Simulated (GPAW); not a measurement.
# O K ELNES/XANES of NbAgO3 (Pm-3m) from DFT

What does one-electron theory with a core hole give for the O K edge of NbAgO3 (Pm-3m)?

Program: GPAW 26.7.0. Level of theory: X-ray absorption from dipole matrix elements to empty bands, plane-wave PAW LDA. Results are calculated unless marked as measured.

**1. The structure**

It takes space group Pm-3m (No. 221, cubic). Conventional cell: a = 4.024 Å, b = 4.024 Å, c = 4.024 Å, α = 90.00°, β = 90.00°, γ = 90.00°. Nearest to Ag lie 12 O at 2.85 Å. Nearest to Nb lie 6 O at 2.01 Å. Nearest to O lie 2 Nb at 2.01 Å. Farther neighbours and most contacts between anions are not listed.

Coordinates:

```cif
data_structure
_symmetry_space_group_name_H-M 'P 1'
_symmetry_Int_Tables_number 1
_cell_length_a 4.0240
_cell_length_b 4.0240
_cell_length_c 4.0240
_cell_angle_alpha 90.000
_cell_angle_beta 90.000
_cell_angle_gamma 90.000
_cell_volume 65.16
loop_
_atom_site_label
_atom_site_type_symbol
_atom_site_fract_x
_atom_site_fract_y
_atom_site_fract_z
_atom_site_occupancy
Ag1 Ag 0.50000 0.50000 0.50000 1
Nb2 Nb 0.00000 0.00000 0.00000 1
O3 O 0.00000 0.00000 0.50000 1
O4 O 0.00000 0.50000 0.00000 1
O5 O 0.50000 0.00000 0.00000 1
```

**2. Ground state of the crystal**

The ground state comes first: it tells whether the system has a gap, which decides how the excited electron is treated.

Contents of scf.py:

```python
import numpy as np
from ase import Atoms
from ase.parallel import parprint, paropen
from gpaw import GPAW, PW, FermiDirac, Mixer, MixerDif, setup_paths
from gpaw.test import gen
setup_paths.insert(0, '.')
gen('O', name='nch1s', xcname='LDA', corehole=(1, 0, 0), write_xml=True)
from gpaw.mpi import world
world.barrier()

atoms = Atoms('AgNbO3',
    cell=[[4.023986, 0, 0],
     [0, 4.023986, 0],
     [0, 0, 4.023986]],
    scaled_positions=[[0.5, 0.5, 0.5],
     [0, 0, 0],
     [0, 0, 0.5],
     [0, 0.5, 0],
     [0.5, 0, 0]],
    pbc=True)
atoms.calc = calc = GPAW(legacy_gpaw=True, mode=PW(500), xc='LDA', setups={2: 'nch1s'},
    kpts={'size': (6, 6, 6), 'gamma': True}, occupations=FermiDirac(0.05),
    charge=0, mixer=Mixer(0.1, 5, 50), maxiter=150,
    convergence={'density': 0.0001}, txt='scf.txt')
energy = atoms.get_potential_energy() + calc.get_reference_energy()
ef = calc.get_fermi_level()
out = dict(energy=energy, fermi=ef, forces=atoms.get_forces().tolist())
parprint(f'all-electron energy {energy:.4f} eV, Fermi level {ef:.4f} eV')
ev = np.array([[calc.get_eigenvalues(k, s) for k in range(len(calc.get_ibz_k_points()))] for s in range(calc.get_number_of_spins())])
out['homo'], out['lumo'], out['counts'] = ev[ev < ef].max(), ev[ev > ef].min(), sorted(set((ev < ef).sum((0, 2)).tolist()))
out['filled'] = (ev[:, 0] < ef).sum(1).tolist()
import json
with paropen('out.json', 'w') as f:
    json.dump(out, f)
```

On the command line:

```sh
OMP_NUM_THREADS=1 mpirun -n 4 gpaw python scf.py
```

Numbers of over 12 decimals in the logs are rounded to 6 here.

The log of the run:

```text
Input parameters:
  convergence: {density: 0.0001}
  kpts: {gamma: True,
         size: (6, 6, 6)}
  maxiter: 150
  mixer: {backend: pulay,
          beta: 0.1,
          method: separate,
          nmaxold: 5,
          weight: 50}
  mode: {ecut: 500.0,
         name: pw}
  occupations: {fixmagmom: False,
                name: fermi-dirac,
                width: 0.05}
  setups: {2: nch1s}

Initialize ...

[... PAW data sets ...]

Reference energy: -254343.786517  # eV

Spin-paired calculation

[... convergence settings ...]
Symmetries present (total): 16
  [... symmetry matrices ...]

216 k-points: 6 x 6 x 6 Monkhorst-Pack grid + [1/12,1/12,1/12]
40 k-points in the irreducible part of the Brillouin zone
       k-points in crystal coordinates                weights
   0:     0.00000000    0.00000000    0.00000000          1/216
   1:     0.00000000    0.00000000    0.16666667          2/216
   2:     0.00000000    0.00000000    0.33333333          2/216
   3:     0.00000000    0.00000000    0.50000000          1/216
   4:     0.16666667    0.00000000    0.00000000          4/216
   5:     0.16666667    0.00000000    0.16666667          8/216
   6:     0.16666667    0.00000000    0.33333333          8/216
   7:     0.16666667    0.00000000    0.50000000          4/216
   8:     0.16666667    0.16666667    0.00000000          4/216
   9:     0.16666667    0.16666667    0.16666667          8/216
          ...
  39:     0.50000000    0.50000000    0.50000000          1/216

Wave functions: Plane wave expansion
  Cutoff energy: 500.000 eV
  Number of coefficients (min, max): 1634, 1675
  Pulay-stress correction: 0.000000 eV/Ang^3 (de/decut=0.000000)
  Using FFTW library
  Wavefunction extrapolation:
    Improved wavefunction reuse through dual PAW basis

Occupation numbers: Fermi-Dirac:
  width: 0.0500  # eV

Eigensolver
   Davidson(niter=2)

Densities:
  Coarse grid: 21*21*21 grid
  Fine grid: 42*42*42 grid
  Total Charge: 0.000000

Density mixing:
  Method: separate
  Backend: pulay
  Linear mixing parameter: 0.1
  old densities: 5
  Width of damping distribution: 1.1
  Damping of long wavelength oscillations: 50

[... Hamiltonian set-up ...]
Number of atoms: 5
Number of atomic orbitals: 37
Number of bands in calculation: 33
Number of valence electrons: 48
Bands to converge: occupied

... initialized

Initializing position-dependent things.

Density initialized from atomic densities
Creating initial wave functions:
  33 bands from LCAO basis set

Positions:
   0 Ag     2.011993    2.011993    2.011993    ( 0.0000,  0.0000,  0.0000)
   1 Nb     0.000000    0.000000    0.000000    ( 0.0000,  0.0000,  0.0000)
   2 O      0.000000    0.000000    2.011993    ( 0.0000,  0.0000,  0.0000)
   3 O      0.000000    2.011993    0.000000    ( 0.0000,  0.0000,  0.0000)
   4 O      2.011993    0.000000    0.000000    ( 0.0000,  0.0000,  0.0000)

Unit cell:
           periodic     x           y           z      points  spacing
  1. axis:    yes    4.023986    0.000000    0.000000    21     0.1916
  2. axis:    yes    0.000000    4.023986    0.000000    21     0.1916
  3. axis:    yes    0.000000    0.000000    4.023986    21     0.1916

  Lengths:   4.023986   4.023986   4.023986
  Angles:   90.000000  90.000000  90.000000

Effective grid spacing dv^(1/3) = 0.1916

iter:   1   -49.414197
iter:   2   -44.858934   -1.00  -0.97
iter:   3   -41.230655   -0.61  -1.10
iter:   4   -41.515442   -2.00  -1.47
iter:   5   -41.032605   -1.71  -1.42
iter:   6   -41.052963   -2.62  -2.22
iter:   7   -41.046432c  -2.25  -2.12
iter:   8   -40.995386   -2.87  -2.16
iter:   9   -40.996059   -4.05  -2.84
iter:  10   -40.994127c  -4.52  -2.88
iter:  11   -40.993983c  -5.26  -3.48
iter:  12   -40.993948c  -5.36  -3.80
iter:  13   -40.993952c  -6.66  -4.18c
iter:  14   -40.993946c  -7.03  -4.52c
iter:  15   -40.993946c  -8.27c -4.56c

Converged after 15 iterations.

Dipole moment: (-0.000000, -0.000000, -0.000000) |e|*Ang

Energy contributions relative to reference atoms: (reference = -254343.786517)

Kinetic:         +6.365747
Potential:      -17.418842
External:        +0.000000
XC:             -29.589031
Entropy (-ST):   -0.000000
Local:           -0.351819
SIC:             +0.000000
--------------------------
Free energy:    -40.993946
Extrapolated:   -40.993946

Showing only first 2 kpts
 Kpt  Band  Eigenvalues  Occupancy
  0    22      3.78808    2.00000
  0    23      3.78808    2.00000
  0    24      6.32863    0.00000
  0    25      6.32863    0.00000

  1    22      4.02575    2.00000
  1    23      4.02575    2.00000
  1    24      6.29122    0.00000
  1    25      6.98880    0.00000

Fermi level: 5.53958

Gap: 1.274 eV
Transition (v -> c):
  (s=0, k=36, n=23, [0.50, 0.50, 0.00]) -> (s=0, k=24, n=24, [0.50, 0.00, 0.00])
Direct/indirect transitions are different
Direct gap: 1.485 eV
Transition at: (s=0, k=24, n=23, [0.50, 0.00, 0.00])

Forces in eV/Ang:
  0 Ag   -0.00000   -0.00000    0.00000
  1 Nb    0.00000    0.00000    0.00000
  2 O     0.00000    0.00000    0.00000
  3 O     0.00000   -0.00000    0.00000
  4 O    -0.00000   -0.00000    0.00000
Scalar-relativistic atomic LDA calculation for O (Oxygen, Z=8)
Core hole in 1s state (1s occupation: 2.0)
300 radial gridpoints.
|------------------------------------------------|
|------------------------------------------------|
[... the atom generator's iteration count ...]

Energy contributions:
-------------------------
Kinetic:      +74.266897
XC:            -7.772280
Potential:   -141.018865
-------------------------
Total:        -74.524248

state      eigenvalue         ekin         rmax
-----------------------------------------------
1s^2.0 :   -18.772897    28.821965        0.130
2s^2.0 :    -0.872866     3.204810        0.874
2p^4.0 :    -0.337925     2.553337        0.813
-----------------------------------------------
(units: Bohr and Hartree)

Generating PAW setup
Kinetic energy of the core from tauc = 57.689706
Cutoffs:
rc(s)=1.300
rc(p)=1.130
rc(d)=1.170
rc(vbar)=1.300
rc(comp)=1.260
rc(nct)=1.300

Kinetic energy of the core states: 57.643930
Charge: 0.0
Core electrons: 2.0
Valence electrons: 6.0
Pseudo-core charge: 0.000776
Shape function alpha=6.299
Pseudo-electron charge 5.666261
state    eigenvalue         norm
--------------------------------
2s(2) :    -0.872866     1.079797
*s    :     0.127134
2p(4) :    -0.337925     0.876472
*p    :     0.662075
*d    :     0.000000
--------------------------------

Diagonalizing with gridspacing h=0.050

state   all-electron     PAW
-------------------------------
2s:      -0.872866    -0.873954
2p:      -0.337925    -0.341740
*d:                    0.050276
*f:                    0.077289
-------------------------------
all-electron energy -254384.7805 eV, Fermi level 5.5396 eV
```

It took 12 s on 4 MPI ranks of Arm Neoverse V2, shared host; peak memory 0.2 GiB; 48 s of CPU time.

The mesh shows a gap of 1.27 eV, so the hole is first treated in a charged cell, without the excited electron.

**3. Spectrum without a core hole, O atom 3**

This cheap baseline ignores the attraction of the hole: it shows the absorber's empty states as they are in the ground state. The data set with a hole of occupation 0 only carries the core orbital.

The absorber has 2 Nb at 2.01 Å (linear, site symmetry 4/mmm).

Contents of xas.py:

```python
import numpy as np
from ase import Atoms
from ase.parallel import parprint, paropen
from gpaw import GPAW, PW, FermiDirac, Mixer, MixerDif, setup_paths
from gpaw.test import gen
setup_paths.insert(0, '.')
gen('O', name='nch1s', xcname='LDA', corehole=(1, 0, 0), write_xml=True)
from gpaw.mpi import world
world.barrier()

atoms = Atoms('AgNbO3',
    cell=[[4.023986, 0, 0],
     [0, 4.023986, 0],
     [0, 0, 4.023986]],
    scaled_positions=[[0.5, 0.5, 0.5],
     [0, 0, 0],
     [0, 0, 0.5],
     [0, 0.5, 0],
     [0.5, 0, 0]],
    pbc=True)
atoms.calc = calc = GPAW(legacy_gpaw=True, mode=PW(500), xc='LDA', setups={2: 'nch1s'},
    kpts={'size': (6, 6, 6), 'gamma': True}, occupations=FermiDirac(0.02),
    charge=0, mixer=Mixer(0.1, 5, 50), maxiter=150,
    convergence={'density': 0.0001}, txt='scf.txt')
energy = atoms.get_potential_energy() + calc.get_reference_energy()
ef = calc.get_fermi_level()
out = dict(energy=energy, fermi=ef, forces=atoms.get_forces().tolist())
parprint(f'all-electron energy {energy:.4f} eV, Fermi level {ef:.4f} eV')
ev = np.array([[calc.get_eigenvalues(k, s) for k in range(len(calc.get_ibz_k_points()))] for s in range(calc.get_number_of_spins())])
out['homo'], out['lumo'], out['counts'] = ev[ev < ef].max(), ev[ev > ef].min(), sorted(set((ev < ef).sum((0, 2)).tolist()))
out['filled'] = (ev[:, 0] < ef).sum(1).tolist()

from ase.units import Ha
from gpaw.xas import dipole_matrix_elements
nb = int(calc.get_number_of_electrons() / 2) + 47
top, nb = nb, nb + 8 + nb // 12
nscf = calc.fixed_density(kpts={'size': (6, 6, 6), 'gamma': True}, nbands=nb,
    convergence={'bands': top, 'eigenstates': 1e-5}, maxiter=60, txt='nscf.txt')
cell = atoms.cell.array
ops = [cell.T @ U.T @ np.linalg.inv(cell.T) for U in nscf.wfs.kd.symmetry.op_scc]
filled = [24]  # bands filled in the ground state, by spin
E = np.arange(-25, 34, 0.1)
fwhm = np.interp(E, [4, 25], [0.9, 3.5])
Y, X, zero, highest = 0, 0, 1e9, 1e9
for spin in range(nscf.get_number_of_spins()):
    wfs = nscf.wfs
    A = dipole_matrix_elements(wfs.setups[2])
    eps = np.zeros((wfs.kd.nibzkpts, nb))
    d = np.zeros((3, A.shape[1], wfs.kd.nibzkpts, nb), complex)
    for kpt in wfs.kpt_u:
        if kpt.s == spin and 2 in kpt.P_ani:
            eps[kpt.k] = kpt.eps_n * Ha
            d[:, :, kpt.k] = (kpt.weight * wfs.nspins / 2) ** 0.5 * np.inner(A, kpt.P_ani[2])
    world.sum(eps)
    world.sum(d)
    T = np.einsum('amkn,bmkn->abkn', d, d.conj()).real
    T = sum(np.einsum('ai,ijkn,bj->abkn', R, T, R) for R in ops) / len(ops)
    empty = np.ones_like(eps, bool) & (np.arange(nb) >= filled[spin])
    zero, highest = min(zero, eps[empty].min()), min(highest, eps[:, top - 1].min())
    lines = [(eps, T, empty)] if spin == 0 else lines + [(eps, T, empty)]
for eps, T, empty in lines:
    f = np.einsum('aakn->akn', T).reshape(3, -1)
    x = eps.ravel() - zero
    w = np.interp(x, E, fwhm) / 2.35482
    g = np.exp(-0.5 * ((E[:, None] - x) / w) ** 2) / (w * (2 * np.pi) ** 0.5)
    Y = Y + (f * empty.ravel()) @ g.T
    X = X + (f * ~empty.ravel()) @ g.T
out.update(E=E.round(2).tolist(), xas=Y.tolist(), xes=X.tolist(), zero=zero, valid=highest - zero, nk=len(eps), nb=nb)
for i in range(0, len(E), 10):
    parprint(f'{E[i]:7.2f}', *(f'{v:10.3e}' for v in Y[:, i]))
import json
with paropen('out.json', 'w') as f:
    json.dump(out, f)
```

On the command line:

```sh
OMP_NUM_THREADS=1 mpirun -n 4 gpaw python xas.py
```

The log of the run:

```text
Input parameters:
  convergence: {density: 0.0001}
  kpts: {gamma: True,
         size: (6, 6, 6)}
  maxiter: 150
  mixer: {backend: pulay,
          beta: 0.1,
          method: separate,
          nmaxold: 5,
          weight: 50}
  mode: {ecut: 500.0,
         name: pw}
  occupations: {fixmagmom: False,
                name: fermi-dirac,
                width: 0.02}
  setups: {2: nch1s}

Initialize ...

[...]
*p    :     0.662075
*d    :     0.000000
--------------------------------

Diagonalizing with gridspacing h=0.050

state   all-electron     PAW
-------------------------------
2s:      -0.872866    -0.873954
2p:      -0.337925    -0.341740
*d:                    0.050276
*f:                    0.077289
-------------------------------
all-electron energy -254384.7805 eV, Fermi level 5.5458 eV
[...]
32.00  6.725e-05  6.725e-05  8.085e-05
  33.00  6.716e-05  6.716e-05  1.121e-04
[key lines of the parts left out:]
Converged after 15 iterations.
Dipole moment: (-0.000000, -0.000000, -0.000000) |e|*Ang
Free energy:    -40.993946
Fermi level: 5.54576
```

Wall time 27 s (4 MPI ranks); peak memory 0.27 GiB.

The O K spectrum, O atom 3, no core hole (energy from the lowest empty level; intensity scaled to a mean of 1 over the first 20 eV):

```tsv
E (eV)	intensity
-2.0	0.00
-1.5	0.00
-1.0	0.00
-0.5	0.00
0.0	0.05
0.5	0.32
1.0	0.57
1.5	0.94
2.0	1.95
2.5	2.33
3.0	2.23
3.5	1.89
4.0	0.85
4.5	0.33
5.0	0.47
5.5	0.65
6.0	0.83
6.5	1.15
7.0	1.57
7.5	1.88
8.0	1.98
8.5	1.87
9.0	1.41
9.5	0.81
10.0	0.40
10.5	0.22
11.0	0.20
11.5	0.36
12.0	0.71
12.5	1.17
13.0	1.53
13.5	1.61
14.0	1.38
14.5	1.01
15.0	0.69
15.5	0.51
16.0	0.45
16.5	0.46
17.0	0.50
17.5	0.58
18.0	0.69
18.5	0.83
19.0	0.96
19.5	1.07
20.0	1.13
20.5	1.13
21.0	1.06
21.5	0.93
22.0	0.77
22.5	0.60
23.0	0.47
23.5	0.37
24.0	0.31
24.5	0.28
25.0	0.28
25.5	0.30
26.0	0.33
26.5	0.37
27.0	0.41
27.5	0.46
28.0	0.50
28.5	0.55
29.0	0.59
29.5	0.62
30.0	0.66
30.5	0.69
31.0	0.72
31.5	0.76
32.0	0.81
```

Main maxima below 24 eV (height): 2.5 eV (2.33), 8.1 eV (1.98), 13.4 eV (1.63) and 20.2 eV (1.14). A K edge sees empty p states; the first features are O p mixed into the empty d states of the Nb neighbours, and the broad ones above probably into the cations' higher empty bands.

The same matrix elements for filled bands give the O K emission of O atom 3 (ground-state approximation; energy from the lowest empty level, largest value 1):

```tsv
E (eV)	emission
-24.00	0.00
-23.25	0.00
-22.50	0.00
-21.75	0.00
-21.00	0.00
-20.25	0.00
-19.50	0.00
-18.75	0.00
-18.00	0.00
-17.25	0.00
-16.50	0.00
-15.75	0.00
-15.00	0.00
-14.25	0.00
-13.50	0.00
-12.75	0.00
-12.00	0.00
-11.25	0.00
-10.50	0.00
-9.75	0.00
-9.00	0.00
-8.25	0.00
-7.50	0.03
-6.75	0.33
-6.00	0.69
-5.25	0.65
-4.50	0.77
-3.75	0.79
-3.00	0.87
-2.25	0.71
-1.50	0.88
-0.75	0.09
0.00	0.00
0.75	0.00
1.50	0.00
2.25	0.00
3.00	0.00
```

Emission maxima: -3.2 eV (0.92) and -1.8 eV (1.00).

**4. Supercell without a hole, the energy reference**

The photon energy needs a difference of total energies, so the cell and mesh of the coming hole run are first run without a hole.

Changes to scf.py since step 2:

```diff
@@ -10,14 +10,29 @@
 
-atoms = Atoms('AgNbO3',
-    cell=[[4.023986, 0, 0],
-     [0, 4.023986, 0],
-     [0, 0, 4.023986]],
-    scaled_positions=[[0.5, 0.5, 0.5],
+atoms = Atoms('Ag4Nb4O12',
+    cell=[[4.023986, 4.023986, 4.023986],
+     [-4.023986, 4.023986, -4.023986],
+     [-4.023986, 4.023986, 4.023986]],
+    scaled_positions=[[0.5, 0, 0],
+     [0, 0.5, 0],
+     [0.5, 0.5, 0.5],
+     [0, 0, 0.5],
      [0, 0, 0],
-     [0, 0, 0.5],
-     [0, 0.5, 0],
-     [0.5, 0, 0]],
+     [0.5, 0.5, 0],
+     [0, 0.5, 0.5],
+     [0.5, 0, 0.5],
+     [0, 0.75, 0.25],
+     [0.5, 0.25, 0.25],
+     [0, 0.25, 0.75],
+     [0.5, 0.75, 0.75],
+     [0.25, 0.25, 0],
+     [0.75, 0.75, 0],
+     [0.25, 0.75, 0.5],
+     [0.75, 0.25, 0.5],
+     [0.25, 0, 0.75],
+     [0.75, 0.5, 0.75],
+     [0.25, 0.5, 0.25],
+     [0.75, 0, 0.25]],
     pbc=True)
-atoms.calc = calc = GPAW(legacy_gpaw=True, mode=PW(500), xc='LDA', setups={2: 'nch1s'},
-    kpts={'size': (6, 6, 6), 'gamma': True}, occupations=FermiDirac(0.05),
+atoms.calc = calc = GPAW(legacy_gpaw=True, mode=PW(500), xc='LDA', setups={8: 'nch1s'},
+    kpts={'size': (3, 3, 3), 'gamma': True}, occupations=FermiDirac(0.02),
     charge=0, mixer=Mixer(0.1, 5, 50), maxiter=150,
```

On the command line:

```sh
OMP_NUM_THREADS=1 mpirun -n 4 gpaw python scf.py
```

The log of the run:

```text
Input parameters:
  convergence: {density: 0.0001}
  kpts: {gamma: True,
         size: (3, 3, 3)}
  maxiter: 150
  mixer: {backend: pulay,
          beta: 0.1,
          method: separate,
          nmaxold: 5,
          weight: 50}
  mode: {ecut: 500.0,
         name: pw}
  occupations: {fixmagmom: False,
                name: fermi-dirac,
                width: 0.02}
  setups: {8: nch1s}

Initialize ...

[...]
2s(2) :    -0.872866     1.079797
*s    :     0.127134
2p(4) :    -0.337925     0.876472
*p    :     0.662075
*d    :     0.000000
--------------------------------

Diagonalizing with gridspacing h=0.050

state   all-electron     PAW
-------------------------------
2s:      -0.872866    -0.873954
2p:      -0.337925    -0.341740
*d:                    0.050276
*f:                    0.077289
-------------------------------
all-electron energy -1017539.0673 eV, Fermi level 5.4729 eV
[key lines of the parts left out:]
Converged after 26 iterations.
Dipole moment: (0.000000, 0.000000, 0.000000) |e|*Ang
Free energy:   -163.921250
Fermi level: 5.47288
```

Wall time 70 s (4 MPI ranks); peak memory 0.31 GiB.

Reference energy: -1017539.067 eV with the cores included.

[end of part 1 of 2]

[Banner, clock and machine lines of the logs are left out without a mark of their own.]

[Logs are printed without paths, hosts, clocks, repeated set-up lines and the standing remarks that a program may print on its own settings, such as how far it seeks lower states.]

[Hosts, paths, dates, database ids (printed as entryN), source tags and the programs' standing remarks are cut or masked in the printed files.]

[Lists of maxima count a maximum above −3 eV only where it reaches 4 % of the highest in the window and stands out from its surroundings by 2 % of it (1.5 % where it reaches 55 %); shoulders and weaker maxima are passed over, and of the rest the first, up to two pre-edge ones and the few strongest are named.]
